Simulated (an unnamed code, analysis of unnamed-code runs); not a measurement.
# V_S (site 2) in SrAl2S4 (Cccm): configuration coordinates and capture (+1/0)

Aim: the energy curves of two charge states of V_S (site 2) in SrAl2S4 (Cccm) along the line between their structures, and what follows for transitions and capture. Model: a cell of 56 host atoms with 1 S taken out, both states relaxed beforehand.

Calculated with the unnamed code; plane-wave PAW DFT, PBEsol; two charge states of a defect supercell on the line between their minima, with what follows for optical transitions and capture.

## 1. Starting point

The cell holds 55 atoms: 8 Sr, 16 Al and 31 S. Its edges and angles: a = 14.695 Å, b = 11.978 Å, c = 11.937 Å, α = 75.8°, β = 52.2°, γ = 52.0°. It derives from SrAl2S4 (space group Cccm). Nearest the centre at fractional (0.417, 0.417, 0.833): Al14 at 2.10 Å, Al12 at 2.11 Å, Sr6 at 3.17 Å, Sr8 at 3.19 Å, S49 at 3.41 Å, S52 at 3.42 Å, S48 at 3.55 Å, S30 at 3.66 Å.

Known beforehand: the electronic dielectric constant, (5.15, 4.65, 4.64), and the static one, (9.32, 8.46, 7.92), from a response run on this crystal (DFPT, PBEsol) at that run's own cell.

The cell's shortest repeat is 11.8 Å.

Found beforehand by place-levels on the two relaxed states: the level (+1/0) lies 1.00 eV above the valence top of a gap of 3.80 eV (PBEsol).

## 2. Charge 0 at its own minimum

This point is the zero of the line: the relaxed structure of the state that holds the electron.

The input, cc1.q0.l0/input.yaml:

```yaml
crystal:
  lattice:
    - [0.0, 10.36681709, 10.41477452]
    - [5.91708563, 0.0, 10.41477452]
    - [5.91708563, 10.36681709, 0.0]
  atoms:
    - { symbol: Sr, position: [0.37598580773, 0.87254033832, 0.12330646977] }
    - { symbol: Sr, position: [0.37825651117, 0.87096651896, 0.62561706218] }
    - { symbol: Sr, position: [0.87445669411, 0.3740757737, 0.12786945462] }
    - { symbol: Sr, position: [0.87295307058, 0.37626754114, 0.62479287333] }
    - { symbol: Sr, position: [0.12758741856, 0.62367467952, 0.37314850404] }
    - { symbol: Sr, position: [0.11870018824, 0.6311512429, 0.87800586125] }
    - { symbol: Sr, position: [0.62567519574, 0.12557565549, 0.37519454434] }
    - { symbol: Sr, position: [0.63323671264, 0.11657079471, 0.8717400557] }
    - { symbol: Al, position: [0.12257677859, 0.87530668449, 0.1176549724] }
    - { symbol: Al, position: [0.12036164548, 0.87989275784, 0.61922293724] }
    - { symbol: Al, position: [0.61808366989, 0.38084000709, 0.12010459094] }
    - { symbol: Al, position: [0.60223112132, 0.39122103421, 0.63728987935] }
    - { symbol: Al, position: [0.38264552085, 0.61627766205, 0.38061525032] }
    - { symbol: Al, position: [0.39327127024, 0.60013299566, 0.86882092013] }
    - { symbol: Al, position: [0.87730059211, 0.12054562515, 0.38405169733] }
    - { symbol: Al, position: [0.88175139916, 0.11853186555, 0.88016705256] }
    - { symbol: Al, position: [0.37025872558, 0.12883811704, 0.36917092047] }
    - { symbol: Al, position: [0.37199299962, 0.13063297941, 0.86741111099] }
    - { symbol: Al, position: [0.87216818325, 0.62975224177, 0.36710183344] }
    - { symbol: Al, position: [0.87049882719, 0.62768646486, 0.8692749568] }
    - { symbol: Al, position: [0.13266975014, 0.36996081642, 0.12952089955] }
    - { symbol: Al, position: [0.13078548807, 0.36830233161, 0.63146756555] }
    - { symbol: Al, position: [0.62964780459, 0.86853000883, 0.13224157948] }
    - { symbol: Al, position: [0.63176758167, 0.87012783119, 0.63059376578] }
    - { symbol: S, position: [0.32839589777, 0.66818432265, 0.08478245022] }
    - { symbol: S, position: [0.32391569773, 0.67301485528, 0.5926949302] }
    - { symbol: S, position: [0.82346823974, 0.1769143681, 0.09153848193] }
    - { symbol: S, position: [0.81603246738, 0.18076097112, 0.59701374048] }
    - { symbol: S, position: [0.17869062501, 0.821660679, 0.40775234414] }
    - { symbol: S, position: [0.18287198321, 0.81400611005, 0.90570713772] }
    - { symbol: S, position: [0.67021552284, 0.32639469624, 0.41819797207] }
    - { symbol: S, position: [0.67484067811, 0.3220586703, 0.910027181] }
    - { symbol: S, position: [0.34492735849, 0.1607679321, 0.0704837349] }
    - { symbol: S, position: [0.3420011457, 0.15746412818, 0.57364756319] }
    - { symbol: S, position: [0.84068978199, 0.65782093121, 0.07474900607] }
    - { symbol: S, position: [0.84336949997, 0.65915267425, 0.57166310766] }
    - { symbol: S, position: [0.15943363157, 0.34004379557, 0.42660908949] }
    - { symbol: S, position: [0.16278968879, 0.34289829851, 0.92339535415] }
    - { symbol: S, position: [0.66115581397, 0.8413181329, 0.42543756766] }
    - { symbol: S, position: [0.65978855466, 0.83871007019, 0.92643428216] }
    - { symbol: S, position: [0.41697712871, 0.91652102882, 0.33306078315] }
    - { symbol: S, position: [0.41792536647, 0.91951502612, 0.83257824766] }
    - { symbol: S, position: [0.92157019815, 0.41589823455, 0.32958889182] }
    - { symbol: S, position: [0.91844898401, 0.4150396617, 0.83314538652] }
    - { symbol: S, position: [0.08173790916, 0.0797574347, 0.16905244531] }
    - { symbol: S, position: [0.08313689417, 0.08123333973, 0.66763079124] }
    - { symbol: S, position: [0.58308008614, 0.58126392533, 0.16765714315] }
    - { symbol: S, position: [0.58895106722, 0.58688000857, 0.66189438434] }
    - { symbol: S, position: [0.0861751942, 0.58232488933, 0.1641628446] }
    - { symbol: S, position: [0.08249263246, 0.58143917296, 0.66833895062] }
    - { symbol: S, position: [0.58338929351, 0.08053029961, 0.16743223083] }
    - { symbol: S, position: [0.58438908412, 0.08411095483, 0.66691204315] }
    - { symbol: S, position: [0.41777577693, 0.41593042321, 0.33298245928] }
    - { symbol: S, position: [0.91850990286, 0.91651069352, 0.33223692395] }
    - { symbol: S, position: [0.91835410328, 0.91643370699, 0.83248657825] }
  host:
    repeats: [1, 1, 1]
    atoms:
      - { symbol: Sr, position: [0.375, 0.875, 0.125] }
      - { symbol: Sr, position: [0.375, 0.875, 0.625] }
      # ... 54 more atoms of the perfect host
basis:
  ecutwfc: 420
  xc_grid: 2
hamiltonian:
  xc: pbesol
kpoints:
  mp_grid: { grid: [1, 1, 1] }
scf:
  occupations: { method: fermi_dirac, width: 0.01 }
  max_iter: 60
output:
  forces: true
  charged_corrections:
    epsilon: [5.15, 4.65, 4.64]
    static_epsilon: [9.32, 8.46, 7.92]
    defect_position: [0.417431, 0.417431, 0.832569]
  eigenvalues: true
checkpoint:
  read: "../q0.relax_smeared.run"
  write: "../cc1.q0.l0.run"
  compress: false
  write_wavefunctions: false
  write_every: 100000
```

Launch:

```console
$ dft run input.yaml --threads 4 --pin off --max-ram 7536MiB --backend cpu --events-out ev --progress --plain --runs-dir out
```

Numbers of over 12 decimals in the logs are rounded to 6 here.

Output:

```text
[... repeated set-up lines and file paths are left out, and long positions are rounded to six places ...]
Engine: dft, x86_64-unknown-linux-gnu
Pseudopotentials: kind: paw
Pseudopotential: Sr, paw, valence charge 10, recommended cutoff 420 eV (normal), Sr.paw
Pseudopotential: Al, paw, valence charge 3, recommended cutoff 420 eV (normal), Al.paw
Pseudopotential: S, paw, valence charge 6, recommended cutoff 420 eV (normal), S.paw
Functional definition: PBEsol
  exchange = pbesol_x
  correlation = pbesol_c
Crystal: 55 atoms, lattice volume = 1277.713 Å³
Basis set: ecut = 420 eV, 24919 PW (Γ), exchange–correlation on 200×162×160 points (8 copies of the dense FFT grid, shifted against one another)
Bands: 212, of which v1, the nominal top of the filled ones, is band 157 counted from 1 (156 counted from 0)
Symmetry: 1 space group operations
Space group: P1 (ITA 1), of the structure as read, at distance tolerance 1.1e-4 Å
k-points: 1
Non-local potential: Sr, projectors of the file, l = 0: 3, l = 1: 2, l = 2: 2
Non-local potential: Al, projectors of the file, l = 0: 2, l = 1: 2, l = 2: 1
Non-local potential: S, projectors of the file, l = 0: 2, l = 1: 2, l = 2: 2
PAW form: soft (Blöchl's): semilocal exchange-correlation on the pseudo side does not see the compensation charge
PAW frozen core: Sr, regenerated for the run's functional, and the local potential with it (the file was generated under x = pbe(κ = 0.804, μ = 0.219515), c = pbe(β = 0.066725))
PAW frozen core: Al, regenerated for the run's functional, and the local potential with it (the file was generated under x = pbe(κ = 0.804, μ = 0.219515), c = pbe(β = 0.066725))
PAW frozen core: S, regenerated for the run's functional, and the local potential with it (the file was generated under x = pbe(κ = 0.804, μ = 0.219515), c = pbe(β = 0.066725))
PAW one-centre angular grid: Sr, 110 points (default); XC on 64 Gauss nodes
PAW one-centre angular grid: Al, 110 points (default); XC on 64 Gauss nodes
PAW one-centre angular grid: S, 110 points (default); XC on 64 Gauss nodes
Initial density: read from a saved state, or passed on in memory by an earlier SCF of this step, an earlier step, the calling program or the single point that the run made first
Initial wavefunctions: those read from a saved state, or passed on in memory by an earlier step or the calling program
Functional: x = pbesol(κ = 0.804, μ = 0.123457), c = pbesol(β = 0.046)
SCF iter   1: F=—  HF=-63841.178873 eV  |F-HF|=—  |Δ(HF+E_count)|=         —  Δρ=1.68e-6  dr2=5.02e-8  ethr=5.06e-11  ⟨swp⟩=5.0  Hψ=523  notcnv=0
preconditioner: auto → Resta (q_TF=auto, 2.159 Å⁻¹)  ε∞=3.5  [insulator: Δε(μ)=2.748 eV  Ē_g=11.323 eV  σ=0.010 eV  W_gap=1.00  n_scr=192 (ndim 8)  ℏωp=17.9 eV  f_vac=0.037  D(μ)=0.00/eV (n_scr^D=0)  ε∞_Penn≈3.5]
SCF iter   2: F=-63841.178873 eV  HF=-63841.178873 eV  |F-HF|=3.26e-8  |Δ(HF+E_count)|=   3.06e-8  Δρ=9.65e-7  dr2=1.81e-8  ethr=1.60e-11  ⟨swp⟩=3.0  Hψ=522  notcnv=0
SCF 1 converged in 2 iterations: F = -63841.178873 eV  dr2 = 1.81e-8
  greatest PAW one-centre occupation: 0.986 electrons in one spin orbital (limit 2), on the Sr atom at site 7 (counted from 0), in its partial waves of l = 0
SCF converged after 2 iterations
Free energy (F): -63841.178873 eV
Harris-Foulkes:  -63841.178873 eV  (|F-HF|=3.26e-8)
Internal energy: -63841.178873 eV  (E = F + TS)
E sigma→0 (E₀):  -63841.178873 eV
Fermi energy:    6.582119 eV
--- Per-component energies (eV) ---
  E_band       = -1020.852839
  E_kinetic    = 5670.283694
  E_local      = -10426.633850  (includes V_loc(G=0)·N_el)
  E_nonlocal   = 2673.267286
  E_hartree    = 3050.059191
  E_xc         = -5001.808596
  E_vxc        = -4491.025560  (∫ρ·V_xc dr)
  E_paw        = -46542.824684  (= ΣΔE_a)
  E_vpaw       = -546.862791  (= ΣTr[D̂ρ^β])
  E_aug_tail   = -0.000000  (compensation charges beyond the density's cutoff)
  E_ewald      = -13266.823346
  E_core_change = 3.301432  (= ΣΔE_core)
  E_smearing   = -0.000000  (= −TS)
  E_closure    = -0.000000  (closes the sum)
  Σ components = -63841.178873   (vs F -63841.178873, Δ=0.00e0)
--- Forces (eV/Å), atoms counted from 1 ---
  atom   1  Sr     0.00174711    -0.00060000     0.00206403
  atom   2  Sr    -0.00010658     0.00048622    -0.00205169
  [... 3 atoms left out ...]
  atom   6  Sr     0.00262003    -0.00131014    -0.00130434
  [... 1 atom left out ...]
  atom   8  Sr    -0.00047754    -0.00043613    -0.00100495
  [... 3 atoms left out ...]
  atom  12  Al     0.00239977    -0.00099669    -0.00171041
  [... 1 atom left out ...]
  atom  14  Al    -0.00010817     0.00276551    -0.00034807
  [... 6 atoms left out ...]
  atom  21  Al    -0.00021169     0.00032823    -0.00320639
  [... 6 atoms left out ...]
  atom  28  S      0.00021868    -0.00103536     0.00140978
  [... 1 atom left out ...]
  atom  30  S      0.00146636    -0.00008708    -0.00080147
  [... 17 atoms left out ...]
  atom  48  S     -0.00002841    -0.00131673     0.00529043
  atom  49  S      0.00079523    -0.00111217     0.00125560
  [... 2 atoms left out ...]
  atom  52  S      0.00047515     0.00050687     0.00014750
  [... 3 atoms left out ...]
  max |Σ_I F_I| component: 3.83e-5 eV/Å
--- Band table (eV) ---
  k-point 0: bands = ["-29.3315", "-29.3310", "-29.2648", "-29.2644", [... 204 left out ...] "10.4552", "10.4655", "10.4990", "10.5030"]
```

Elapsed: 3.7 s, on 4 threads of Intel Xeon Platinum 8375C at 2.90GHz (Ice Lake), shared host; peak memory 1.4 GiB; 12 s of CPU time.

## 3. Single points along the line

To see how much energy the lattice takes up, both states are solved on one line of structures that joins their minima and runs past them.

Structures on the straight line R(λ) = R₀ + λ (R₁ − R₀), with the centre of mass held: λ = 0 is the minimum of charge 0, λ = 1 that of charge +1. Each run starts from a saved state.

One of them, charge +1, moment 1, at λ = -0.4:

cc1.qp1_M1.lm0.4/input.yaml differs from cc1.q0.l0/input.yaml in the positions (at λ = -0.4) and in:

```yaml
total_charge: 1
magnetization:
  spin_polarized: true
  initial_magnetization: 1
  spin_locking: { lock_magnetization: hard }
output:
  forces: true
  charged_corrections:
    epsilon: [5.15, 4.65, 4.64]
    static_epsilon: [9.32, 8.46, 7.92]
    defect_position: [0.417431, 0.417431, 0.832569]
checkpoint:
  read: "../qp1_M1.relax_smeared.run"
  write: "../cc1.qp1_M1.lm0.4.run"
  compress: false
  write_wavefunctions: false
  write_every: 100000
```

Output:

```text
[...]
Warning: checkpoint.read: the run can stay near the saved state's solution: 55 site(s) moved relative to the saved geometry (max |Δs| = 3.573e-2 fractional); [...]
[...]
Crystal: 55 atoms, lattice volume = 1277.713 Å³
Basis set: ecut = 420 eV, 24919 PW (Γ), exchange–correlation on 200×162×160 points (8 copies of the dense FFT grid, shifted against one another)
[...]
E_corr1          = +0.397175  (monopole, q²α_M/2ε̄L, of the cell on which ε is isotropic)
  F Makov-Payne    = n/a  (the rows are of the electrons' constant alone; dft place-levels tells what screens the charge)
  no potential alignment in this run, which stands beside a crystal: run the host's input off dft write-host-input, and read the two finished runs by dft place-levels (neither reads a slab, a wire or a sheet, whose cell leaves a vacuum)
--- Band table (eV) ---
[...]
[key lines of the parts left out:]
SCF converged after 11 iterations
Magnetization: 1.0000 μB (157.0000 up, 156.0000 down)
Free energy (F): -63845.575258 eV
Fermi energy:    4.385053 (↑ 5.813647, ↓ 4.383343) eV
```

Wall time 16 s (4 threads); peak memory 2.1 GiB; 61 s of CPU time.

One of them, charge 0, at λ = -0.4:

The input cc1.q0.lm0.4/input.yaml has the atoms of cc1.qp1_M1.lm0.4/input.yaml; these sections differ:

```yaml
checkpoint:
  read: "../q0.relax_smeared.run"
  write: "../cc1.q0.lm0.4.run"
  compress: false
  write_wavefunctions: false
  write_every: 100000
```

Left out against it: total_charge and magnetization.

Output:

```text
[...]
Crystal: 55 atoms, lattice volume = 1277.713 Å³
Basis set: ecut = 420 eV, 24919 PW (Γ), exchange–correlation on 200×162×160 points (8 copies of the dense FFT grid, shifted against one another)
Bands: 212, of which v1, the nominal top of the filled ones, is band 157 counted from 1 (156 counted from 0)
Symmetry: 1 space group operations
[...]
k-points: 1
[...]
[... 6 atoms left out ...]
  atom  28  S      0.19908958    -0.06007759    -0.08459037
  [... 1 atom left out ...]
  atom  30  S     -0.19732502     0.05871374    -0.08793763
  [... 17 atoms left out ...]
  atom  48  S     -0.00007857    -0.00187822    -0.58224040
  atom  49  S     -0.04187410    -0.00638573     0.04740424
  [... 2 atoms left out ...]
  atom  52  S      0.04363369     0.00541955     0.04574318
  [... 3 atoms left out ...]
  max |Σ_I F_I| component: 4.11e-5 eV/Å
--- Band table (eV) ---
[...]
[key lines of the parts left out:]
SCF converged after 7 iterations
Free energy (F): -63841.045480 eV
Fermi energy:    6.256770 eV
```

Run time: 7.1 s. Hardware: 4 threads; peak memory 1.4 GiB.

All points, each state counted from its own lowest energy (eV):

| λ | Q (amu½ Å) | charge +1, moment 1 | charge 0 |
| --- | --- | --- | --- |
| -0.4 | -1.138 | 1.0991 * | 0.1334 |
| 0 | 0.000 | 0.5677 | 0.0000 |
| 0.5 | 1.422 | 0.1360 | 0.1770 |
| 1 | 2.844 | 0.0000 | 0.6446 |
| 1.4 | 3.982 | 0.0769 | 1.1685 |

A star marks a point that may lie on another electronic state: levels at the Fermi energy are partly filled, the spin density has changed much against the state's minimum, or the energy drops under the curve of the other points.

The 10 points took 1.7 min together, 8 s each at the median.

On a common scale the upper curve is charge +1 with an electron at the conduction bottom, so its minimum is set 2.80 eV (gap less level) over that of charge 0.

## 4. The curves put together

Each curve is fitted by a parabola E = ½ Ω² Q² through its own minimum; ħΩ is the phonon energy of the one effective mode and S = relaxation energy / ħΩ its Huang–Rhys factor.

Starred points are left out of the fits.

ΔQ = 2.844 amu½ Å, ΔR = 0.461 Å, so the mode's mass is 38.0 amu. Point groups read at 0.1 Å tolerance: 2 (lower state), 2 (upper state).

| state | ħΩ (meV) | relaxation energy (eV) | S | largest miss of the parabola (meV) |
| --- | --- | --- | --- | --- |
| charge +1, moment 1 | 24.1 | 0.568 | 23.51 | 13.3 |
| charge 0 | 25.1 | 0.645 | 25.70 | 36.0 |

The fit is rough: for the lower state it misses by up to 36 meV, the two points next to the minimum give ħΩ = 28 meV, and relaxation energy and ΔQ alone give 26 meV.

Move from the lower to the upper state's minimum by atom:

| atom | x (Å) | y (Å) | z (Å) | size |
| --- | --- | --- | --- | --- |
| Al14 | 0.174 | 0.019 | 0.217 | 0.279 |
| Al12 | -0.173 | -0.019 | 0.216 | 0.277 |
| Sr2 | 0.031 | -0.077 | 0.040 | 0.092 |
| Sr4 | -0.031 | 0.077 | 0.039 | 0.092 |
| Sr6 | 0.043 | -0.045 | -0.052 | 0.081 |
| Sr8 | -0.042 | 0.044 | -0.051 | 0.079 |
| S25 | 0.047 | 0.035 | 0.022 | 0.063 |
| S31 | -0.047 | -0.035 | 0.021 | 0.062 |
| Sr3 | -0.037 | -0.022 | 0.017 | 0.046 |
| Sr1 | 0.037 | 0.022 | 0.017 | 0.046 |
| Sr5 | 0.022 | 0.021 | -0.029 | 0.042 |
| Sr7 | -0.021 | -0.021 | -0.028 | 0.041 |

(Part 1 of 2 ends here.)

[Logs are printed without paths, hosts, clocks, repeated set-up lines and the standing remarks that a program may print on its own settings, such as how far it seeks lower states.]

[Hosts, paths, dates, database ids (printed as entryN), source tags and the programs' standing remarks are cut or masked in the printed files.]

[For some hosts the program warned that the k-mesh of the response run may be too coarse for force constants and the static dielectric constant; such warnings are not shown here.]
